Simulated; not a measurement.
# The substitutional impurity Ca_Ga in GaN (P6_3mc) at charge −1, part 2 of 2

How does the lattice of GaN (P6_3mc) respond to Ca_Ga at charge −1, and which states lie at the filling edge? The model is a cell of 72 host atoms with 1 Ga taken out and 1 Ca put in.

Plane-wave PAW DFT, r2SCAN; relaxation and single points of a defect supercell at fixed charge in a uniform background.

So far: Starting point; Relaxing the atoms, r2SCAN.

## (2) Relaxing the atoms, r2SCAN (continued)

Level of this step: plane-wave PAW DFT, r2SCAN; relaxation of all atoms of a defect supercell at fixed charge in a uniform background; PAW set soft_1.

Step by step:

| step | energy less that of the first step (eV) | largest force component (eV/Å) |
| --- | --- | --- |
| 1 | 0.0000 | 5.1172 |
| 2 | -3.4346 | 1.5021 |
| 3 | -4.1096 | 0.2084 |
| 4 | -4.1177 | 0.0314 |
| 5 | -4.1181 | 0.0084 |

The atoms that moved most (Å, from the sites as typed, ahead of the random displacement, the mean shift of all atoms taken out):

```
atom      dx      dy      dz  length
 N40   0.004  -0.002   0.261   0.261
 N11  -0.207  -0.113  -0.098   0.255
 N43  -0.005   0.235  -0.098   0.255
 N35   0.200  -0.115  -0.097   0.250
 N47  -0.004   0.025   0.051   0.057
 N15  -0.023  -0.009   0.051   0.056
 N39   0.017  -0.010   0.050   0.054
Ga37   0.006  -0.003   0.052   0.052
```

The largest force component ends at 0.0084 eV/Å, within the tolerance of 0.02 eV/Å. The energy fell by 4.12 eV, counted from the randomly displaced start.

Neighbours of Ca34 at the end:

```csv
atom,distance (Å)
N35,2.188
N11,2.200
N43,2.200
N40,2.223
Ga26,3.195
Ga58,3.195
N36,3.198
Ga2,3.199
Ga66,3.199
Ga10,3.205
Ga42,3.205
Ga9,3.209
Ga41,3.209
Ga33,3.211
Ga37,3.228
Ga13,3.230
```

## (3) Single point on the relaxed structure

The relaxed structure is kept and the sampling changed to a 2×2×2 shifted mesh. This run also reports how far each state near the gap is spread.

The sampling is now a 2×2×2 shifted mesh.

The input, qm1.point/input.yaml:

```yaml
crystal:
  checkpoint: "../qm1.relax.run"
  host: checkpoint
total_charge: -1
basis:
  ecutwfc: 500
  xc_grid: 2
hamiltonian:
  xc: r2scan
  pseudopotentials: { kind: paw, paw: { folder: soft_1 } }
kpoints:
  mp_grid: { grid: [2, 2, 2], shift: [0.5, 0.5, 0.5] }
scf:
  occupations: { method: fermi_dirac, width: 0.01 }
  max_iter: 60
output:
  forces: true
  eigenvalues: true
  charged_corrections:
    epsilon: [5.83, 5.83, 6.02]
    static_epsilon: [10.1, 10.1, 11.19]
    defect_position: [0.444444, 0.555556, 0.499553]
  eigenstates: { localisation: true }
  populations: true
  band_densities: [{ bands: [v1, v1] }, { bands: [c1, c1] }]
  write_density: true
  write_potential: true
  volumetric_format: npy
checkpoint:
  read: "../qm1.relax.run"
  write: "../qm1.point.run"
  compress: false
  write_wavefunctions: false
  write_every: 100000
```

Launch:

```bash
$ dft run input.yaml --threads 4 --pin off --max-ram 15073MiB --backend cpu --events-out ev --progress --plain --runs-dir out
```

Numbers of over 12 decimals in the logs are rounded to 6 here.

The program printed:

```text
[...]
crystal.checkpoint: the structure is that of <dir>, a `relax` run, at its step 5: its result, under r2scan at a charge of -1 e; 72 atoms read, 0 with a starting moment; crystal.structure_sha256 for this input is
[...]
Crystal: 72 atoms, lattice volume = 818.845 Å³
Basis set: ecut = 500 eV, 20899 PW (Γ), exchange–correlation on 144×144×160 points (8 copies of the dense FFT grid, shifted against one another)
Bands: 395, of which v1, the nominal top of the filled ones, is band 323 counted from 1 (322 counted from 0)
Symmetry: 1 space group operations
[...]
k-points: 4 of 8 (time reversal used)
[...]
Stability of the state it starts from, as read at its close in the unpolarized treatment: not read negative (Ritz values of 1 − χ₀K, real part plus size of imaginary part, from 1.1 to 1.4, by its mixing steps under no symmetry)
[...]
SCF iter   7: F=-148369.648755 eV  HF=-148369.648755 eV  |F-HF|=1.25e-8  |Δ(HF+E_count)|=   2.30e-9  Δρ=3.32e-6  dr2=6.78e-8  dr2_τ=8.88e-9  ethr=1.55e-11  ⟨swp⟩=8.2  Hψ=11091  notcnv=0
SCF 1 converged in 7 iterations: F = -148369.648755 eV  dr2 = 6.78e-8
[...]
SCF converged after 7 iterations
Free energy (F): -148369.648755 eV
[...]
Internal energy: -148369.648755 eV  (E = F + TS)
E sigma→0 (E₀):  -148369.648755 eV
Fermi energy:    11.243823 eV
[...]
--- Forces (eV/Å), atoms counted from 1 ---
  atom   1  Ga    -0.01417527     0.00493438     0.00247627
  atom   2  Ga     0.00955103     0.02133072     0.00340403
  [... 7 atoms left out ...]
  atom  10  Ga    -0.00958418    -0.00424430     0.01639044
  atom  11  N      0.05726290    -0.03536265     0.02948799
  [... 22 atoms left out ...]
  atom  34  Ca    -0.09920986     0.05826932    -0.07018558
  atom  35  N      0.08301004    -0.04735544    -0.02301889
  [... 4 atoms left out ...]
  atom  40  N     -0.01871257     0.00900958     0.07230990
  [... 1 atom left out ...]
  atom  42  Ga    -0.00449866     0.00635231     0.00950450
  atom  43  N      0.06120405    -0.03293789     0.02957107
  [... 14 atoms left out ...]
  atom  58  Ga    -0.00663940    -0.01738728    -0.00237842
  [... 7 atoms left out ...]
  atom  66  Ga    -0.01246466    -0.02405910     0.00369586
  [... 6 atoms left out ...]
  max |Σ_I F_I| component: 4.42e-3 eV/Å
[...]
F Makov-Payne    = n/a  (the rows are of the electrons' constant alone; dft place-levels tells what screens the charge)
[...]
--- Band table (eV) ---
[...]
[... further k-points left out ...]
--- Löwdin populations: 72 sites ---
  site symbol       q [e]
     0     Ga     12.1592
     1     Ga     12.1933
  [... 7 atoms left out ...]
     9     Ga     12.1921
    10      N      5.9972
  [... 22 atoms left out ...]
    33     Ca      8.1777
    34      N      5.9996
  [... 4 atoms left out ...]
    39      N      5.9902
  [... 1 atom left out ...]
    41     Ga     12.1921
    42      N      5.9972
  [... 14 atoms left out ...]
    57     Ga     12.1929
  [... 7 atoms left out ...]
    65     Ga     12.1932
  [... 6 atoms left out ...]
  spilling = 0.002173 (of n_electrons = 646.000000)
--- Band densities, each state counted as filled ---
  window                                       electrons  max residual (eV)  cut levels
  bands: [v1, v1]                               2.000000             3.4e-9           0
  bands: [c1, c1]                               2.000000             1.7e-4           0
```

Run time: 2.8 min. Hardware: 4 threads of Arm Neoverse V2, shared host; peak memory 7.2 GiB.

Under r2SCAN at a 2×2×2 shifted mesh the largest force component on this structure is 0.10 eV/Å.

From eigenstates.tsv, first k-point; energies on the run's zero. The participation number counts the atoms that a state is spread over, of 72; bands count from 0.

```csv
spin,band,energy (eV),occupation,participation,largest share on,share
both,317,8.978,2.00,33.7,N11,0.07
both,318,9.117,2.00,29.9,N40,0.09
both,319,9.160,2.00,42.0,N11,0.06
both,320,9.240,2.00,12.8,N40,0.19
both,321,9.514,2.00,11.1,N43,0.17
both,322,9.693,2.00,7.8,N35,0.27
both,323,13.406,0.00,68.0,N24,0.02
both,324,14.140,0.00,60.6,N64,0.03
both,325,14.229,0.00,58.7,N36,0.03
both,326,14.411,0.00,66.6,Ca34,0.03
both,327,14.484,0.00,62.9,Ga6,0.03
```

Under r2SCAN at the first k-point of a 2×2×2 shifted mesh, the highest filled state is spread over 8 of 72 atoms, and the lowest empty one, 3.71 eV above it, is spread over 68 of 72 atoms.

Löwdin populations of the atoms near the centre, and their excess over far atoms of the same element, which can also hold differences between inequivalent host sites (the log counts sites from 0):

```
atom  distance from the centre (Å)  electrons  excess
Ca34                          0.02      8.178       -
 N43                          2.20      5.997   0.168
 N35                          2.20      6.000   0.171
 N11                          2.20      5.997   0.168
 N40                          2.21      5.990   0.161
Ga42                          3.20     12.192   0.035
Ga66                          3.20     12.193   0.036
Ga10                          3.20     12.192   0.035
```

Smooth density of the highest filled band in the ac plane at fractional y = 0.556, through the centre, with atoms of Ga and N and Ca within 0.45 Å of it.

Values in units of 1e-2 Å⁻³, 13 rows by 16 columns, each cell a mean:
```
0.0 0.0 0.0 0.0 0.0 0.0 0.0 0.1 0.0 0.0 0.0 0.0 0.0 0.0 0.0 0.0
0.0 0.0 0.0 0.0 0.0 0.0 0.0 0.0 0.0 0.0 0.0 0.0 0.0 0.0 0.0 0.0
0.0 0.0 0.0 0.0 0.0 0.0 0.0 0.0 0.0 0.0 0.0 0.0 0.0 0.0 0.0 0.0
0.0 0.1 0.1 0.0 0.0 0.0 0.0 0.0 0.0 0.0 0.0 0.1 0.1 0.0 0.0 0.0
0.0 0.2 0.1 0.0 0.0 0.0 0.0 0.0 0.0 0.0 0.0 0.0 0.2 0.1 0.0 0.0
0.0 0.1 0.1 0.0 0.1 0.2 1.0 1.1 0.9 0.2 0.1 0.0 0.1 0.1 0.0 0.0
0.3 1.4 1.0 0.2 1.4 1.3 2.3 2.7 2.1 1.1 0.6 0.2 1.5 0.5 0.3 0.3
0.4 0.1 0.1 0.2 1.8 1.8 0.4 0.1 0.7 1.6 0.7 0.1 0.0 0.2 0.4 0.5
0.1 0.0 0.0 0.0 0.2 0.3 0.1 0.0 0.1 0.2 0.1 0.0 0.0 0.0 0.0 0.1
0.0 0.1 0.4 0.1 0.0 0.1 0.4 0.3 0.3 0.0 0.0 0.2 0.2 0.1 0.0 0.0
0.4 1.1 1.6 0.4 0.0 0.4 2.7 2.8 1.5 0.1 0.1 0.8 1.2 1.1 0.1 0.0
0.2 0.3 0.0 0.0 0.0 0.1 0.2 0.1 0.2 0.0 0.0 0.1 0.1 0.2 0.1 0.0
0.0 0.1 0.0 0.0 0.0 0.0 0.0 0.1 0.0 0.0 0.0 0.0 0.1 0.0 0.0 0.0
```
Columns run along a (9.5 Å), rows up along c (10.4 Å). Atoms in or near the plane, at fractional coordinates: Ga at (0.11, 0.50), N at (0.11, 0.19), Ga at (0.11, 0.00), N at (0.11, 0.69), Ca at (0.44, 0.50), N at (0.44, 0.19), Ga at (0.44, 0.00), N at (0.44, 0.71), Ga at (0.78, 0.50), N at (0.78, 0.19), Ga at (0.78, 0.00), N at (0.78, 0.69).

Smooth density of the lowest empty band in the ac plane at fractional y = 0.556, through the centre, with atoms of Ga and N and Ca within 0.45 Å of it.

Ten even steps from '_' (-0.88 × 1e-2 Å⁻³) to '@' (3.29 × 1e-2 Å⁻³), each cell a mean:
```
::::::..::::::::::::::::..::::::::::::::::..::::::::::
::::::::::::::::::::::::::::::::::::::::::::::::::::::
::::::::::::::::::::::::::::::::::::::::::::::::::::::
::::::::::::::::::::::::::::::::::::::::::::::::::::::
::::::::::::::::::::::::::::::::::::::::::::::::::----
::::::--::::::::::::::==++--::::::::::::::--::::::----
::--##%%++::::::::::--**##++::::::::::--**%%++::::::::
::==%%@@**::::::::::::--==--::::::::::--##@@**::::::::
::::====--::::::::::::::::::::::::::::::--==--::::::::
::::::::::::::::::::::::::::::::::::::::::::::::::::::
::::::::::::::::::::::::::::::::::::::::::::::::::::::
::::..__::::::::::::::::::::::::::::::::..__::::::::::
::::::..::::::::::::::::::::::::::::::::::..::::::::::
::::::::::::::::::::::::::::::::::::::::::::::::::::::
::::::::::::::::::::::::::::::::::::::::::::::::::::::
::::::::::::::::::::::::::::::::::::::::::::::::::::::
::::::::::::::::::::::::::::::::::::::::::::::::::--::
::::::::::::::::::::::::::::::::::::::::::::::::::--::
::--****==::::::::::--++**==::::::::::::++**++::::::::
::==%%%%++::::::::::==%%@@**::::::::::--**@@**--::::::
::::==++--::::::::::::==++--::::::::::::==++--::::::::
::::::::::::::::::::::::::::::::::::::::::::::::::::::
::::::::::::::::::::::::::::::::::::::::::::::::::::::
::::..__::::::::::::::..__::::::::::::::..__::::::::::
```
Columns run along a (9.5 Å), rows up along c (10.4 Å). Atoms in or near the plane, at fractional coordinates: Ga at (0.11, 0.50), N at (0.11, 0.19), Ga at (0.11, 0.00), N at (0.11, 0.69), Ca at (0.44, 0.50), N at (0.44, 0.19), Ga at (0.44, 0.00), N at (0.44, 0.71), Ga at (0.78, 0.50), N at (0.78, 0.19), Ga at (0.78, 0.00), N at (0.78, 0.69).

Electrostatic potential energy in the ac plane at fractional y = 0.556, through the centre, with atoms of Ga and N and Ca within 0.45 Å of it. With pseudopotentials it is smooth inside the atoms' cores, unlike the true potential.

Values in eV, 13 rows by 16 columns, each cell a mean:
```
  5  19  16   6  11   8  12  21   5  10  10   6  22  10   8  11
 12   9   9  12  12  12  10   9  12  12  12  11   8  10  12  12
 10  12  12   9   5   8  10   7  11   6   6  11  12  12   8   5
  6 -20 -18   7   4   7 -17 -34  -1   5   5   0 -25  -7   6   3
 10 -15 -13  11  12  12   5  -2  10  12  12   4 -20  -3  12  11
  6  10   9   8  12   9  -7 -15   2  11  11   5  12   6  10  12
  5  34  30   4  12   5 -30 -37 -14  10  10  10  37  20   6  11
  8   6   6  10  13  11   0  -6   6  12  12   7   7   6  11  12
 12  12  13  12  11  11  12  12  12  11  11  12  13  12  11  10
  8   2   4   8   2   7   5  -2   9   4   4   9   0   6   5   2
  6 -31 -26   8   8  10 -18 -34   0   9   9  -2 -36 -16   9   8
 10  -1   1  11  13  12   5   0   9  12  12   8  -3   5  12  13
  4  27  24   4  12   6  18  31   6  11  10   8  31  15   7  11
```
Columns run along a (9.5 Å; values clipped at the 3rd and 97th percentile), rows up along c (10.4 Å). Atoms in or near the plane, at fractional coordinates: Ga at (0.11, 0.50), N at (0.11, 0.19), Ga at (0.11, 0.00), N at (0.11, 0.69), Ca at (0.44, 0.50), N at (0.44, 0.19), Ga at (0.44, 0.00), N at (0.44, 0.71), Ga at (0.78, 0.50), N at (0.78, 0.19), Ga at (0.78, 0.00), N at (0.78, 0.69).

From the caveats of place-levels on the r2SCAN run of this state at a 2×2×2 shifted mesh, each cut to its opening words:

- charge −1: it parts from the run at its places by a charge that spreads by about 2 Å along one vector (1.4 Å or more is wide), by its potential at epsilon [5.83, 5.83, [...]
- charge −1: its alignment with the host at atomic sites is doubtful: the mean over the far sites moves by +0.0569 eV from their farther parts to their nearer, more than [...]
- charge −1: its displacements don't fall off away from the defect: farther atoms stand 0.011 Å off the host's places

## (4) What came out

| Quantity | Value |
| --- | --- |
| charge | −1 |
| total moment | none, the run has no spin polarisation |
| energy gained in the first finished relaxation of this state as set up | 4.12 eV, from the randomly displaced start |
| largest displacement from the ideal sites | 0.26 Å |
| neighbours of Ca34 | N 2.19, N 2.20, N 2.20, N 2.22, Ga 3.19, Ga 3.19, N 3.20, Ga 3.20, Ga 3.20, Ga 3.21, Ga 3.21, Ga 3.21, Ga 3.21, Ga 3.21 Å |
| move of Ca34 off its site | 0.01 Å |
| highest filled state at the first k-point | spread over 8 of 72 atoms |
| lowest empty state at the first k-point | 3.71 eV above it, spread over 68 of 72 atoms |

In words: At charge −1 the cell relaxes by 4.12 eV from its start (a figure that depends in part on that start) in its first finished relaxation; after the last one (r2SCAN) atoms stand up to 0.26 Å from the ideal sites; at the first k-point the highest filled state is spread over 8 of 72 atoms and the lowest empty one lies 3.71 eV above it. place-levels (r2SCAN) holds charge −1 at 0 μB, and puts (0/−1) at 0.32 eV above the valence top, with a gap of 2.35 eV. The energy fell by 4.118 eV from the randomly displaced start; against the sites as typed, N40 ends farthest off, by 0.26 Å, once the mean shift is taken out. Against a neutral run at the same places, place-levels reads the difference in charge as wide (1.99 Å where it is widest against the cell, wide from 1.43 Å); the carrier so read can be that of either run. What this leaves open: r2SCAN makes the gap too small and tends to spread out bound carriers.

[Logs are printed without paths, hosts, clocks, repeated set-up lines and the standing remarks that a program may print on its own settings, such as how far it seeks lower states.]

[Hosts, paths, dates, database ids (printed as entryN), source tags and the programs' standing remarks are cut or masked in the printed files.]

[A defect's name tells the site on which it was built; relaxed atoms can leave that site.]

[For some hosts the program warned that the k-mesh of the response run may be too coarse for force constants and the static dielectric constant; such warnings are not shown here.]
